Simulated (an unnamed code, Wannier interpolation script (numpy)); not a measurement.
# AlFe: Hall response at cheaper and tighter settings, part 2 of 3

Aim: repeat the whole chain for AlFe with tighter settings, and see what each step buys.

unnamed code; PBE, plane waves, spinors with spin–orbit coupling; Wannier interpolation.

So far. Step 5 (SCF on spinors, the unnamed code): The largest moment ends at 0.84 μB, far under the largest typed one. Step 5 (SCF on spinors, the unnamed code): Against the run before, the free energy moves by -473 meV an atom.

## 7. Sums over the zone

Level of this step: Wannier interpolation of PBE plane-wave DFT on spinors with spin-orbit coupling, norm-conserving fully relativistic potentials; rigid bands, intrinsic parts; majority spin along the axis (Wannier interpolation script (numpy)).

The script again builds its own model from the overlaps and sums it.

Contents of berry.in:

```
seed = w
model = projections
fermi_energy = 13.59540
temperature = 200
threads = 2
electrons = 11
moments = -0.000 0.000 -0.027  -0.000 0.000 0.840
meshes = 20 20 20  50 50 50  70 70 70
reduce_mesh = true
outer_window = 3.08 56.17
frozen_window = 3.08 16.60
subspace_iterations = 15
spread_steps = 150
start = atomic
broadening = 0.2
plane = -0.5 -0.5 -0.0  1 0 0  0 1 0
plane_points = 61
node_window = 0.2
node_mesh = 14
tight_binding_limit = true
bands_file = bands.tsv
path = 0 0 0  0 0.5 0  0.5 0.5 0  0 0 0  0.5 0.5 0.5  0 0.5 0
check_window = 1.5
```

Command:

```sh
> python berry.py berry.in
```

Numbers of over 12 decimals in the logs are rounded to 6 here.

The program printed:

```text
Wannier interpolation of Berry-phase quantities

 bands 74, functions 26, k-points 125 (5 5 5), neighbours 6
 states in the outer window: 54 to 65; frozen: 12 to 14
 subspace: Omega_I = 17.6636 A^2 after 15 iterations; least singular value of the projections 1.01e-01; spread descent 45 steps; share on the trial orbitals 0.9853
 total spread 29.2508 A^2
   n      centre (A)                     spread (A^2)
   1    0.0000    0.0000    0.0000     1.2445
   2    0.0000    0.0000    0.0000     1.2515
   3    0.0000    0.0000    0.0000     1.3449
   4    0.0000    0.0000    0.0000     1.3313
   5    0.0000    0.0000    0.0000     1.3450
   6    0.0000    0.0000    0.0000     1.3315
[...]
sums are averaged over 16 operations of the point group (8 with time reversal)
 Fermi level of the model for 11 electrons at 200 K: 13.5724 eV (-23 meV from the typed one)

 bands on the path within 1.5 eV of the Fermi level: miss against the run's own, r.m.s. 25.8 meV, largest 153 meV (1020 levels)
 model ready after 23 s

 anomalous Hall conductivity at the Fermi level (S/cm)
   mesh            T = 0: yz          zx          xy    |  T: yz          zx          xy       seconds   points summed
   20   20   20          0.0         0.0       210.7  |         0.0         0.0       178.6       9.4      8000
   50   50   50          0.0         0.0       620.7  |         0.0         0.0       434.2      18.2     15750
   70   70   70          0.0         0.0       315.3  |         0.0         0.0       295.4      41.3     36000
 mesh 20 20 20: spin Hall z:xy x:yz y:zx      67.7     261.5     298.5; orbital    1786.0    2072.9    2250.3; Nernst   0.000   0.000  -1.261
 mesh 50 50 50: spin Hall z:xy x:yz y:zx     146.2     366.6     343.8; orbital    1866.5    2684.2    2856.4; Nernst   0.000   0.000  -2.239
 mesh 70 70 70: spin Hall z:xy x:yz y:zx     125.9     335.7     310.1; orbital    1901.6    2364.4    2449.3; Nernst   0.000   0.000  -1.452
 without the off-diagonal position elements, mesh 50 50 50, at T:         0.0         0.0       437.1
 largest part removed by the averaging on the shifted mesh 20 20 20 (noise of model and mesh): ahc 11, shc 34, ohc 426

 at the Fermi level, T = 200 K: states below 11.001, density of states 2.348 /eV a cell
 anomalous Nernst conductivity yz zx xy (A/(m K)):     0.000     0.000    -1.452
 plasma energies xx yy zz (eV):    5.278    5.278    5.279
 spin moment of the model (muB):    0.000    0.000    0.805
 orbital moment about the atoms (muB):   0.0000   0.0000   0.0545
 spin Hall conductivity ((hbar/e) S/cm); rows current, columns field
   x         0.0        0.0        0.0
             0.0        0.0      335.7
             0.0     -310.1        0.0
   y         0.0        0.0     -335.7
             0.0        0.0        0.0
           310.1        0.0        0.0
   z         0.0      125.9        0.0
          -125.9        0.0        0.0
             0.0        0.0        0.0
 orbital (atom-centred) Hall conductivity ((hbar/e) S/cm); rows current, columns field
   x         0.0        0.0        0.0
             0.0        0.0     2364.4
             0.0    -2449.3        0.0
   y         0.0        0.0    -2364.4
             0.0        0.0        0.0
          2449.3        0.0        0.0
   z         0.0     1901.6        0.0
         -1901.6        0.0        0.0
             0.0        0.0        0.0
[...]
curvature map on 61 x 61 points: largest |Omega| x y z (A^2)        0.0        0.0        2.8

 touching points of neighbouring bands within 0.2 eV: 40 found (9 s; the search isn't exhaustive)
    k (fractional)              lower band  E-EF (eV)  Chern number
  -0.5000  -0.5000  -0.4950        7       0.128 line or unresolved
   0.4518   0.0816   0.5000       11      -0.121 line or unresolved
   0.0816   0.4518   0.5000       11      -0.121 line or unresolved
   0.3677   0.5000   0.3678        9       0.109 line or unresolved
   0.5000   0.3677   0.3678        9       0.109 line or unresolved
  -0.1861   0.0116   0.0000       10       0.097 line or unresolved
   0.0116  -0.1861   0.0000       10       0.097 line or unresolved
   0.0121   0.2404   0.0000       10      -0.078 line or unresolved
   0.2404   0.0121   0.0000       10      -0.078 line or unresolved
  -0.4988  -0.4988  -0.1323       11       0.125 line or unresolved
  -0.4754   0.3660   0.5000        8       0.127 line or unresolved
   0.3660  -0.4754   0.5000        8       0.127 line or unresolved
   0.3638   0.3638  -0.4190       10       0.086       -1
   0.5000   0.5000   0.3679        8       0.147 line or unresolved
   0.1704   0.1704   0.1716       11      -0.124 line or unresolved
   0.5000   0.5000   0.4950        7       0.128 line or unresolved
  -0.1704  -0.1704  -0.1716       11      -0.124 line or unresolved
   0.3662  -0.3662   0.3695       11       0.085       -1
  -0.3662   0.3662   0.3695       11       0.085       -1
  -0.3638  -0.3638  -0.4190       10       0.086       -1
   0.2460  -0.0123   0.0000       10      -0.095 line or unresolved
  -0.0123   0.2460   0.0000       10      -0.095 line or unresolved
  -0.3434  -0.4168   0.5000        8      -0.122 line or unresolved
  -0.4168  -0.3434   0.5000        8      -0.122 line or unresolved
   0.3662   0.3662   0.3695       11       0.085       -1
  -0.3662  -0.3662  -0.3695       11       0.085       +1
   0.4703  -0.3652   0.5000        8       0.117 line or unresolved
  -0.3652   0.4703   0.5000        8       0.117 line or unresolved
   0.0133   0.2631   0.0000       10      -0.149 line or unresolved
   0.2631   0.0133   0.0000       10      -0.149 line or unresolved
   0.2344   0.1507  -0.5000       11      -0.094 line or unresolved
   0.1507   0.2344  -0.5000       11      -0.094 line or unresolved
  -0.5000  -0.5000  -0.3679        8       0.147 line or unresolved
   0.3743   0.3743   0.3708       10       0.108       +1
  -0.1322  -0.2642  -0.5000       11      -0.106 line or unresolved
  -0.2642  -0.1322  -0.5000       11      -0.106 line or unresolved
  -0.1778  -0.0118   0.0000       10       0.123 line or unresolved
  -0.0118  -0.1778   0.0000       10       0.123 line or unresolved
   0.1704  -0.1704   0.1716       11      -0.124 line or unresolved
  -0.1704   0.1704   0.1716       11      -0.124 line or unresolved

 done after 118 s
```

Run time: 2 min. Hardware: 2 threads of Arm Neoverse N1, shared host; peak memory 0.38 GiB.

Counting electrons on the dense mesh moves the Fermi energy by -23 meV from the typed one; the mesh and smearing of the self-consistent run and the miss of the model all enter. All sums of the script use the moved value.

The model follows the run's bands within 1.5 eV of the Fermi energy to 26 meV r.m.s. and 153 meV at worst, inside the 50 and 400 meV that were set as limits.

On the meshes from coarse to fine the Hall conductivity along the spin axis at 200 K reads 179, 434 and 295 S/cm. The last step changes it by about 47 %, so the sum is not converged.

On the meshes from coarse to fine the spin Hall component z:xy at 200 K reads 68, 146 and 126 (hbar/e) S/cm. The last step changes it by about 16 %, so the sum is not converged.

## 8. The state with spin–orbit coupling, the unnamed code

The chain is run anew with the cutoff, the self-consistent mesh, the Wannier mesh and the top of the frozen window raised together, so their effects aren't told apart.

Starting order: parallel moments, majority spin along (0.00, 0.00, 1.00).

Contents of input.yaml:

```yaml
crystal:
  lattice:
    - [2.91, 0.0, 0.0]
    - [0.0, 2.91, 0.0]
    - [0.0, 0.0, 2.91]
  atoms:
    - { symbol: Al, position: [0.0, 0.0, 0.0] }
    - { symbol: Fe, position: [0.5, 0.5, 0.5], spin: 2.8, spin_axis: [0.0, 0.0, 1.0] }
kpoints:
  mp_grid: { grid: [9, 9, 9] }
  band_path:
    path:
      - [0.0, 0.0, 0.0]
      - [0.0, 0.5, 0.0]
      - [0.5, 0.5, 0.0]
      - [0.0, 0.0, 0.0]
      - [0.5, 0.5, 0.5]
      - [0.0, 0.5, 0.0]
    npoints: 15
scf:
  occupations: { method: fermi_dirac, width: 0.05 }
  n_extra_bands: 17
  max_iter: 120
hamiltonian:
  xc: pbe
  pseudopotentials: { kind: nc_fr }
magnetization:
  noncollinear: true
  spin_orbit: true
basis:
  ecutwfc: 1220.0
output:
  write_bands: true
  eigenvalues: true
checkpoint:
  write: ck
```

Command:

```sh
> dft run input.yaml --threads 2 --pin off --max-ram 5120MiB --backend cpu --events-out ev --progress --plain --runs-dir out
```

The program printed:

```text
[...]
Crystal: 2 atoms, lattice volume = 24.642 Å³
Basis set: ecut = 1220 eV, 2373 PW (Γ)
Bands: 36, of which v1, the nominal top of the filled ones, is band 19 counted from 1 (18 counted from 0)
Symmetry: 8 space group operations + 8 with time reversal
[...]
k-points: 75 of 729 (time reversal used)
[...]
k-point 0: bands = [... 15 lower, 13.0322, 13.0610, 13.9562, 13.9870, 14.0176, 19.5099, 19.5102, 19.6241, ... 13 higher]
  k-point 1: bands = [... 15 lower, 12.9355, 13.0451, 13.8066, 13.8676, 14.0016, 17.9869, 18.0625, 19.8705, ... 13 higher]
  k-point 2: bands = [... 15 lower, 12.6470, 13.0772, 13.4718, 13.5333, 14.0392, 15.8957, 16.1232, 20.7476, ... 13 higher]
  k-point 74: bands = [... 15 lower, 13.6769, 14.2159, 14.2273, 15.2438, 15.4332, 16.4124, 16.4447, 16.5573, ... 13 higher]
[key lines of the parts left out:]
SCF converged after 25 iterations
Magnetization: |M| = 0.7115 μB,  M = (-0.0000, +0.0000, +0.7115) μB
Free energy (F): -3473.816482 eV
Fermi energy:    13.525014 eV
```

Wall time 2.7 min (2 threads); peak memory 0.68 GiB; 5.3 min of CPU time.

Numbers from this step:

* Fermi energy: 13.53 eV
* magnetization: 0.7115 μB

The largest moment ends at 0.73 μB, far under the largest typed one.

Against the run before, the free energy moves by -89 meV an atom.

## 9. Wannier functions

The Wannier step is made anew for this run.

Trial orbitals: Al 3s, Al 3p, Fe 4s, Fe 4p and Fe 3d (26 spinor functions). The windows are counted from the Fermi energy of the run before: outer to 46.6 eV above it, frozen to 4.0 eV.

input.yaml, the sections that differ from step 8:

```yaml
kpoints:
  mp_grid: { grid: [9, 9, 9] }
checkpoint:
  read: ck
  post_process_only: true
output:
  wannier:
    kmesh: [6, 6, 6]
    projections:
      - { species: Al, l: s, shell: 3 }
      - { species: Al, l: p, shell: 3 }
      - { species: Fe, l: s, shell: 4 }
      - { species: Fe, l: p, shell: 4 }
      - { species: Fe, l: d, shell: 3 }
    seedname: w
    disentanglement:
      window: [3.08, 60.16]
      frozen_window: [3.08, 17.53]
      conv_tol: 1.0e-07
      mix: 1.0
    minimise: true
    conv_tol: 1.0e-05
    max_iter: 1500
    write_tb: true
    ahc: { kmesh: [18, 18, 18], sigma_tolerance_s_per_cm: 50.0 }
# crystal, scf, hamiltonian, magnetization, basis: as in step 8
```

The program printed:

```text
[...]
Fe: the file doesn't list 4p, so it is added from the neutral free atom
[...]
Crystal: 2 atoms, lattice volume = 24.642 Å³
Basis set: ecut = 1220 eV, 2373 PW (Γ)
Bands: 36, of which v1, the nominal top of the filled ones, is band 19 counted from 1 (18 counted from 0)
Symmetry: 8 space group operations + 8 with time reversal
[...]
k-points: 75 of 729 (time reversal used)
[...]
k-point 0: bands = [... 15 lower, 13.0322, 13.0610, 13.9562, 13.9870, 14.0176, 19.5099, 19.5102, 19.6241, ... 13 higher]
  k-point 1: bands = [... 15 lower, 12.9355, 13.0451, 13.8066, 13.8676, 14.0016, 17.9869, 18.0625, 19.8705, ... 13 higher]
  k-point 2: bands = [... 15 lower, 12.6470, 13.0772, 13.4718, 13.5333, 14.0392, 15.8957, 16.1232, 20.7476, ... 13 higher]
  k-point 74: bands = [... 15 lower, 13.6769, 14.2159, 14.2273, 15.2438, 15.4332, 16.4124, 16.4447, 16.5573, ... 13 higher]
[...]
[key lines of the parts left out:]
Magnetization: |M| = 0.7115 μB,  M = (+0.0000, -0.0000, +0.7115) μB
Free energy (F): -3473.816482 eV
Fermi energy:    13.525014 eV
```

Run time: 6.1 min. Hardware: 2 threads; peak memory 2 GiB; 12 min of CPU time.

Read from the output:

* gauge-invariant spread: 18.52 Å²
* total spread: 24.44 Å²
* line searches of the spread: 61
* subspace iterations: 72
* mean miss of frozen states between mesh points: 0.01778 eV

The run warns that some states missed the solver's threshold; the test on the path below shows whether that reached the model.

[end of part 2 of 3]

[Logs and program files are shortened in this print: banners, set-up blocks, solver, clock and traceback lines can be left out without a mark of their own.]

[Logs are printed without paths, hosts, clocks, repeated set-up lines and the standing remarks that a program may print on its own settings, such as how far it seeks lower states.]

[Hosts, paths, dates, database ids (printed as entryN), source tags and the programs' standing remarks are cut or masked in the printed files.]

[Where a cell is said to come from a database of computed structures, the database is the Materials Project.]

[Lattice constants of own cells that a recipe calls measured were typed without a cited source.]
